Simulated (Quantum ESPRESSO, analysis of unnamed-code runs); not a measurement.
## AlN (P6_3mc):C_N (−1), modes by finite differences (Quantum ESPRESSO)

Aim: the highest vibrational modes at C_N in AlN (P6_3mc), charge −1, from forces under small displacements. Model: a cell of 72 host atoms with 1 N taken out and 1 C put in.

Program: Quantum ESPRESSO 7.5. Level of theory: Quantum ESPRESSO plane-wave DFT, PBE, GBRV 1.5 PBE potentials; relaxation and finite-displacement force constants of a defect supercell. Results are calculated unless marked as measured.

## 1. The starting structure

The cell holds 72 atoms: 36 Al, 35 N and 1 C. Cell: a = 9.397 Å, b = 9.397 Å, c = 10.048 Å, α = 90.0°, β = 90.0°, γ = 120.0°. It derives from AlN. Nearest the centre at fractional (0.556, 0.444, 0.440): C35 at 0.04 Å, Al58 at 1.91 Å, Al26 at 1.91 Å, Al34 at 1.92 Å, Al33 at 1.94 Å, N60 at 3.09 Å, N28 at 3.09 Å, N36 at 3.09 Å. The cell carries charge −1.

The host's cell was relaxed beforehand at this level; the supercell's shortest repeat is 9.4 Å, and it is sampled at the zone centre.

## 2. Relaxation

Harmonic modes want a structure without forces; the start is slightly displaced and has no symmetry.

The input, pw.in:

```
&CONTROL
  calculation = 'relax'
  prefix = 'pwscf'
  outdir = './tmp'
  pseudo_dir = './pseudo'
  tprnfor = .true.
  disk_io = 'low'
  nstep = 90
  forc_conv_thr = 0.00047
  etot_conv_thr = 0.0001
/
&SYSTEM
  ibrav = 0
  nat = 72
  ntyp = 3
  ecutwfc = 45
  ecutrho = 360
  nbnd = 152
  occupations = 'smearing'
  smearing = 'fd'
  degauss = 0.00073499
  tot_charge = -1
  nosym = .true.
/
&ELECTRONS
  conv_thr = 7d-08
  electron_maxstep = 100
  mixing_beta = 0.5
/
&IONS
  ion_dynamics = 'bfgs'
/
ATOMIC_SPECIES
Al    26.9815 al_pbe_v1.uspp.F.UPF
N     14.0070 n_pbe_v1.2.uspp.F.UPF
C     12.0110 c_pbe_v1.2.uspp.F.UPF
CELL_PARAMETERS angstrom
   9.3970839448    0.0000000002    0.0000000000
  -4.6985421224    8.1381134997    0.0000000000
   0.0000000000    0.0000000000   10.0476192050
ATOMIC_POSITIONS crystal
Al     0.2224995077    0.1116617515    0.2492384441
Al     0.1092704920    0.2213841837    0.4981672819
N      0.2235533553    0.1135813666    0.4396174873
N      0.1105721165    0.2231250899    0.1908850913
[... 4 atom lines left out ...]
Al     0.2223001621    0.4440998961    0.2458904542
[... 1 atom line left out ...]
N      0.2193394672    0.4435638585    0.4388914757
[... 1 atom line left out ...]
Al     0.2229853553    0.4460745322    0.7487764502
[... 11 atom lines left out ...]
Al     0.5547265679    0.1109317928    0.2515242884
Al     0.4452433409    0.2216191104    0.4990974584
N      0.5565602535    0.1139192474    0.4397133034
N      0.4442846390    0.2228721081    0.1901720008
[... 3 atom lines left out ...]
N      0.4461189132    0.2222122710    0.6912232242
Al     0.5538144781    0.4450834367    0.2471273974
Al     0.4409149674    0.5549943513    0.4983042082
C      0.5578861685    0.4485819316    0.4391106259
N      0.4436377778    0.5559341529    0.1910883130
Al     0.5550841870    0.4440648769    0.7506964027
[... 2 atom lines left out ...]
N      0.4439707855    0.5573472496    0.6906400466
Al     0.5551534257    0.7766884056    0.2494706305
[... 1 atom line left out ...]
N      0.5529380787    0.7793382277    0.4377455663
[... 1 atom line left out ...]
Al     0.5543482552    0.7749451148    0.7515125449
[... 4 atom lines left out ...]
Al     0.7784219992    0.2240025898    0.4996675942
[... 1 atom line left out ...]
N      0.7774446393    0.2215305394    0.1899045475
[... 3 atom lines left out ...]
N      0.7751459321    0.2189763492    0.6914494634
Al     0.8889173079    0.4445761234    0.2485245830
Al     0.7780067105    0.5545615351    0.4994343631
N      0.8859990924    0.4422029482    0.4423461014
N      0.7772371255    0.5560931758    0.1903018525
Al     0.8877165849    0.4435081803    0.7505883467
[... 2 atom lines left out ...]
N      0.7756045736    0.5530083409    0.6917698426
Al     0.8903018961    0.7775184259    0.2504566755
Al     0.7797911581    0.8904209117    0.5010232271
N      0.8895577982    0.7805701431    0.4384912704
N      0.7796084960    0.8897992952    0.1916565160
[... 3 atom lines left out ...]
N      0.7746487090    0.8893668245    0.6904185612
K_POINTS gamma
```

Started as:

```console
> OMP_NUM_THREADS=1 mpirun -n 4 pw.x -in pw.in > pw.out
```

What it wrote:

```text
[shortened: banners, details of potentials and solvers, and blank lines are left out]
     gamma-point specific algorithms are used
     one sub-group per band group will be used
     scalapack distributed-memory algorithm (size of sub-group:  2*  2 procs)
     bravais-lattice index     =            0
     lattice parameter (alat)  =      17.7579  a.u.
     unit-cell volume          =    5185.3326 (a.u.)^3
     number of atoms/cell      =           72
     number of atomic types    =            3
     number of electrons       =       288.00
     number of Kohn-Sham states=          152
     kinetic-energy cutoff     =      45.0000  Ry
     charge density cutoff     =     360.0000  Ry
     scf convergence threshold =      7.0E-08
     mixing beta               =       0.5000
     number of iterations used =            8  plain     mixing
     energy convergence thresh.=      1.0E-04
     force convergence thresh. =      4.7E-04
     Exchange-correlation= SLA  PW   PBE  PBE
                           (   1   4   3   4   0   0   0)
     nstep                     =           90
     crystal axes: (cart. coord. in units of alat)
               a(1) = (   1.000000   0.000000   0.000000 )
               a(2) = (  -0.500000   0.866025   0.000000 )
               a(3) = (   0.000000   0.000000   1.069227 )
     PseudoPot. # 1 for Al read from file:
     al_pbe_v1.uspp.F.UPF
     Pseudo is Ultrasoft + core correction, Zval =  3.0
[...]
PseudoPot. # 2 for N  read from file:
     n_pbe_v1.2.uspp.F.UPF
     Pseudo is Ultrasoft + core correction, Zval =  5.0
     PseudoPot. # 3 for C  read from file:
     c_pbe_v1.2.uspp.F.UPF
     Pseudo is Ultrasoft + core correction, Zval =  4.0
     atomic species   valence    mass     pseudopotential
     Al                3.00    26.98150     Al( 1.00)
     N                 5.00    14.00700     N ( 1.00)
     C                 4.00    12.01100     C ( 1.00)
     No symmetry found
     site n.     atom                  positions (alat units)
         1        Al     tau(   1) = (   0.1666686   0.0967019   0.2664926  )
         2        Al     tau(   2) = (  -0.0014216   0.1917243   0.5326541  )
         3        N      tau(   3) = (   0.1667627   0.0983643   0.4700510  )
         4        N      tau(   4) = (  -0.0009904   0.1932320   0.2040996  )
[...]
number of k points=     1  Fermi-Dirac smearing, width (Ry)=  0.0007
                       cart. coord. in units 2pi/alat
        k(    1) = (   0.0000000   0.0000000   0.0000000), wk =   2.0000000
     Dense  grid:   299182 G-vectors     FFT dimensions: ( 108, 108, 120)
     Smooth grid:   105677 G-vectors     FFT dimensions: (  75,  75,  81)
     starting charge     286.9109, renormalised to     288.0000
     Self-consistent Calculation
     iteration #  1     ecut=    45.00 Ry     beta= 0.50
     total energy              =    -957.58456020 Ry
     estimated scf accuracy    <      21.32401227 Ry
     iteration #  2     ecut=    45.00 Ry     beta= 0.50
     total energy              =    -963.79482607 Ry
     estimated scf accuracy    <       2.09448882 Ry
     iteration #  3     ecut=    45.00 Ry     beta= 0.50
     total energy              =    -963.89488226 Ry
     estimated scf accuracy    <       0.23456837 Ry
[...]
[... 71 further cycles ...]
[...]
estimated scf accuracy    <       0.00000015 Ry
     iteration #  4     ecut=    45.00 Ry     beta= 0.50
     total energy              =    -964.01407892 Ry
     estimated scf accuracy    <       0.00000001 Ry
     iteration #  5     ecut=    45.00 Ry     beta= 0.50
     total energy              =    -964.01407893 Ry
     estimated scf accuracy    <          2.9E-09 Ry
     iteration #  6     ecut=    45.00 Ry     beta= 0.50
     End of self-consistent calculation
          k = 0.0000 0.0000 0.0000 ( 13218 PWs)   bands (ev):
    -8.1786  -7.3261  -7.2831  -7.0261  -6.9995  -6.9991  -6.9435  -6.9429
    -6.7786  -6.3808  -6.3799  -6.3721  -6.3718  -6.3249  -6.3244  -6.2925
    -6.2920  -6.2819  -6.2812  -6.2316  -6.0934  -5.9473  -5.7765  -5.7543
    -5.7310  -5.7310  -5.6657  -5.6656  -5.6129  -5.5910  -5.5700  -5.5696
[...]
the Fermi energy is    10.1645 ev
!    total energy              =    -964.01407893 Ry
     estimated scf accuracy    <          1.6E-10 Ry
     smearing contrib. (-TS)   =       0.00000000 Ry
     internal energy E=F+TS    =    -964.01407893 Ry
     The total energy is F=E-TS. E is the sum of the following terms:
     one-electron contribution =     -43.04345577 Ry
     hartree contribution      =     205.19745734 Ry
     xc contribution           =    -354.93817205 Ry
     ewald contribution        =    -771.22990845 Ry
     convergence has been achieved in   6 iterations
     Forces acting on atoms (cartesian axes, Ry/au):
     atom    1 type  1   force =    -0.00019114   -0.00028135    0.00004972
     atom    2 type  1   force =     0.00023109    0.00018305    0.00002640
     atom    3 type  2   force =    -0.00004028   -0.00016114    0.00001313
     atom    4 type  2   force =    -0.00001782    0.00019948   -0.00011077
[...]
Total force =     0.002142     Total SCF correction =     0.000024
     Energy error            =      1.0E-05 Ry
     Gradient error          =      5.2E-04 Ry/Bohr
     number of scf cycles    =  12
     number of bfgs steps    =  11
     energy             old  =    -964.0140688285 Ry
     energy             new  =    -964.0140789268 Ry
     CASE: energy            _new < energy            _old
     new trust radius        =       0.0016005392 bohr
     new conv_thr            =       0.0000000007 Ry
ATOMIC_POSITIONS (crystal)
Al               0.2233309200        0.1118152752        0.2497328087
Al               0.1119667820        0.2229491175        0.4983881776
N                0.2196223435        0.1083142126        0.4405505748
N                0.1106181863        0.2222235806        0.1910971554
[...]
Self-consistent Calculation
     iteration #  1     ecut=    45.00 Ry     beta= 0.50
     total energy              =    -964.01408515 Ry
     estimated scf accuracy    <       0.00000454 Ry
     iteration #  2     ecut=    45.00 Ry     beta= 0.50
     total energy              =    -964.01408575 Ry
     estimated scf accuracy    <       0.00000045 Ry
     iteration #  3     ecut=    45.00 Ry     beta= 0.50
     total energy              =    -964.01408583 Ry
     estimated scf accuracy    <       0.00000009 Ry
     iteration #  4     ecut=    45.00 Ry     beta= 0.50
     total energy              =    -964.01408585 Ry
     estimated scf accuracy    <       0.00000001 Ry
     iteration #  5     ecut=    45.00 Ry     beta= 0.50
     total energy              =    -964.01408585 Ry
     estimated scf accuracy    <          2.2E-09 Ry
     iteration #  6     ecut=    45.00 Ry     beta= 0.50
     End of self-consistent calculation
          k = 0.0000 0.0000 0.0000 ( 13218 PWs)   bands (ev):
    -8.1786  -7.3261  -7.2831  -7.0258  -6.9998  -6.9993  -6.9437  -6.9431
    -6.7782  -6.3803  -6.3798  -6.3723  -6.3720  -6.3252  -6.3247  -6.2925
    -6.2920  -6.2823  -6.2816  -6.2313  -6.0934  -5.9472  -5.7769  -5.7540
    -5.7309  -5.7308  -5.6660  -5.6658  -5.6127  -5.5913  -5.5702  -5.5698
[...]
the Fermi energy is    10.1641 ev
!    total energy              =    -964.01408585 Ry
     estimated scf accuracy    <          1.3E-10 Ry
     smearing contrib. (-TS)   =       0.00000000 Ry
     internal energy E=F+TS    =    -964.01408585 Ry
     The total energy is F=E-TS. E is the sum of the following terms:
     one-electron contribution =     -43.04273784 Ry
     hartree contribution      =     205.19699889 Ry
     xc contribution           =    -354.93814688 Ry
     ewald contribution        =    -771.23020003 Ry
     convergence has been achieved in   6 iterations
     Forces acting on atoms (cartesian axes, Ry/au):
     atom    1 type  1   force =    -0.00015669   -0.00014748    0.00008269
     atom    2 type  1   force =     0.00015421    0.00017603   -0.00000798
     atom    3 type  2   force =    -0.00006665   -0.00020881   -0.00000188
     atom    4 type  2   force =    -0.00000230    0.00015629   -0.00010613
[...]
Total force =     0.001736     Total SCF correction =     0.000019
     Energy error            =      6.9E-06 Ry
     Gradient error          =      3.4E-04 Ry/Bohr
     bfgs converged in  13 scf cycles and  12 bfgs steps
     (criteria: energy <  1.0E-04 Ry, force <  4.7E-04 Ry/Bohr)
     End of BFGS Geometry Optimization
     Final energy             =    -964.0140858525 Ry
Begin final coordinates
ATOMIC_POSITIONS (crystal)
Al               0.2233309200        0.1118152752        0.2497328087
Al               0.1119667820        0.2229491175        0.4983881776
N                0.2196223435        0.1083142126        0.4405505748
N                0.1106181863        0.2222235806        0.1910971554
[...]
End final coordinates
   JOB DONE.
```

Run time: 2.9 min. Hardware: 4 MPI ranks of Intel Xeon Platinum 8559C (Emerald Rapids), shared host; peak memory 1.2 GiB.

The steps of the relaxation:

```tsv
step	energy less that of the first step (eV)
0	0.0000
1	-0.5121
2	-0.6037
3	-0.6248
4	-0.6407
5	-0.6476
6	-0.6523
7	-0.6542
8	-0.6552
9	-0.6557
10	-0.6559
11	-0.6560
12	-0.6561
```

The atoms that moved most (Å):

```tsv
atom	dx	dy	dz	length
Al37	-0.002	0.003	-0.083	0.083
C35	-0.008	-0.033	0.041	0.053
N64	0.032	0.036	0.017	0.051
Al33	0.015	-0.004	0.045	0.048
N59	0.036	0.025	-0.018	0.047
N27	0.005	-0.046	0.008	0.047
N36	-0.006	0.003	-0.045	0.046
N3	-0.012	-0.043	0.009	0.046
```

From the first step to the last the energy fell by 0.656 eV, and the largest move was 0.08 Å (Al37).

## 3. Displaced atoms

Forces at +u and −u give one row of force constants by a central difference; the threshold is tighter, since small differences of forces are read.

5 atoms, the light atom and those nearest to it (Al26, Al33, Al34, C35 and Al58) are moved by ±0.015 Å along x, y and z, one at a time: 30 runs. The first:

The input, pw.in:

```
&CONTROL
  calculation = 'scf'
  prefix = 'pwscf'
  outdir = './tmp'
  pseudo_dir = './pseudo'
  tprnfor = .true.
  disk_io = 'low'
/
&SYSTEM
  ibrav = 0
  nat = 72
  ntyp = 3
  ecutwfc = 45
  ecutrho = 360
  nbnd = 152
  occupations = 'smearing'
  smearing = 'fd'
  degauss = 0.00073499
  tot_charge = -1
  nosym = .true.
/
&ELECTRONS
  conv_thr = 1d-09
  electron_maxstep = 100
  mixing_beta = 0.5
  startingpot = 'file'
  startingwfc = 'file'
/
ATOMIC_SPECIES
Al    26.9815 al_pbe_v1.uspp.F.UPF
N     14.0070 n_pbe_v1.2.uspp.F.UPF
C     12.0110 c_pbe_v1.2.uspp.F.UPF
CELL_PARAMETERS angstrom
   9.3970839448    0.0000000002    0.0000000000
  -4.6985421224    8.1381134997    0.0000000000
   0.0000000000    0.0000000000   10.0476192050
ATOMIC_POSITIONS crystal
Al     0.2233309200    0.1118152752    0.2497328087
Al     0.1119667820    0.2229491175    0.4983881776
[... 23 atom lines left out ...]
Al     0.4457006107    0.2226169904    0.4997354887
[... 6 atom lines left out ...]
Al     0.5551640136    0.4445830364    0.2516408778
Al     0.4440171581    0.5554800189    0.4997663640
C      0.5550574078    0.4445861302    0.4432053192
[... 1 atom line left out ...]
Al     0.5550600282    0.4444244837    0.7424565770
[... 20 atom lines left out ...]
Al     0.7770084437    0.5555254722    0.4997248094
[... 13 atom lines left out ...]
N      0.7772098847    0.8886756089    0.6903056603
K_POINTS gamma
```

What it wrote:

```text
[shortened: banners, details of potentials and solvers, and blank lines are left out]
[banner, memory and clock lines left out]
     gamma-point specific algorithms are used
     one sub-group per band group will be used
     bravais-lattice index     =            0
     lattice parameter (alat)  =      17.7579  a.u.
     unit-cell volume          =    5185.3326 (a.u.)^3
     number of atoms/cell      =           72
     number of atomic types    =            3
     number of electrons       =       288.00
     number of Kohn-Sham states=          152
     kinetic-energy cutoff     =      45.0000  Ry
     charge density cutoff     =     360.0000  Ry
     scf convergence threshold =      1.0E-09
     mixing beta               =       0.5000
     number of iterations used =            8  plain     mixing
     Exchange-correlation= SLA  PW   PBE  PBE
                           (   1   4   3   4   0   0   0)
     crystal axes: (cart. coord. in units of alat)
[...]
The initial density is read from file :
     ./tmp/pwscf.save/charge-density
     Self-consistent Calculation
     iteration #  1     ecut=    45.00 Ry     beta= 0.50
     total energy              =    -964.01363464 Ry
     estimated scf accuracy    <       0.00086557 Ry
     iteration #  2     ecut=    45.00 Ry     beta= 0.50
[...]
total energy              =    -964.01393171 Ry
     estimated scf accuracy    <          1.3E-09 Ry
     iteration # 10     ecut=    45.00 Ry     beta= 0.50
[...]
k = 0.0000 0.0000 0.0000 ( 13218 PWs)   bands (ev):
    -8.1786  -7.3261  -7.2834  -7.0258  -7.0014  -6.9983  -6.9448  -6.9416
[...]
the Fermi energy is    10.1634 ev
!    total energy              =    -964.01393171 Ry
     estimated scf accuracy    <          1.6E-10 Ry
[...]
convergence has been achieved in  10 iterations
     Forces acting on atoms (cartesian axes, Ry/au):
     atom    1 type  1   force =    -0.00019243   -0.00013199    0.00122708
[...]
Total force =     0.012757     Total SCF correction =     0.000014
```

The job ended after 20 s (4 MPI ranks; peak memory 0.75 GiB; 81 s of CPU time).

Force on C35 when it is itself moved (eV/Å):

```tsv
move	Fx	Fy	Fz
−x	0.3832	-0.0099	-0.0061
+x	-0.3775	-0.0098	-0.0058
−y	0.0028	0.3843	-0.0059
+y	0.0029	-0.3757	-0.0059
−z	0.0027	-0.0027	0.3219
+z	0.0030	-0.0028	-0.3080
```

The 30 runs took 9 min together.

## 4. The modes

The force constants among the moved atoms are symmetrised, corrected on the diagonal by the sum over all atoms, weighted by the masses and diagonalised.

Frequencies (cm⁻¹): 312, 331, 331, 397, 397, 415, 431, 440, 440, 453, 453, 545, 757, 829, 829.

The highest, neighbours within 1.3 cm⁻¹ together:

```tsv
mode (cm⁻¹)	modes	mostly on	share
829	2	C35	0.80
757	1	C35	0.79
545	1	4 Al atoms	1.00
453	2	3 Al atoms	1.00
440	2	4 Al atoms	1.00
431	1	4 Al atoms	0.99
415	1	3 Al atoms	1.00
397	2	4 Al atoms	1.00
```

With one mass changed (modes that lie mostly on that atom and can be followed):

```tsv
atom	new mass (u)	mode (cm⁻¹)	with the new mass (cm⁻¹)	old over new
C35	13.003	830	804	1.032
C35	13.003	829	803	1.032
C35	13.003	757	734	1.032
```

## 5. Results

| Quantity | Value |
| --- | --- |
| atoms displaced | 5 |
| highest modes | 829 (2 modes), 757, 545, 453 (2 modes) cm⁻¹ |
| highest mode lies on | C35, share 0.80 |

In words: The highest mode lies at 829 cm⁻¹, with a share of 0.80 on C35. In the relaxed cell the nearest neighbours of C35 are Al34 at 1.89 Å, Al58 at 1.89 Å and Al26 at 1.89 Å. A mass of 13.00 u on C35 moves the 830 cm⁻¹ mode to 804 cm⁻¹, a ratio of 1.032 against 1.040 for the atom alone on a fixed wall. The host's spectrum isn't part of this session; modes inside it are discrete here only because the other atoms are held. The runs told in this session's steps took 12 min of wall time together, on 4 MPI ranks. Limits: harmonic modes at zero temperature, one cell at the zone centre, and PBE's own bond lengths, which move frequencies by a few per cent; hydrogen in a bridge or a short hydrogen bond is strongly anharmonic, and modes on the outer displaced atoms depend on the cut.

[Logs are printed without paths, hosts, clocks, repeated set-up lines and the standing remarks that a program may print on its own settings, such as how far it seeks lower states.]

[Hosts, paths, dates, database ids (printed as entryN), source tags and the programs' standing remarks are cut or masked in the printed files.]
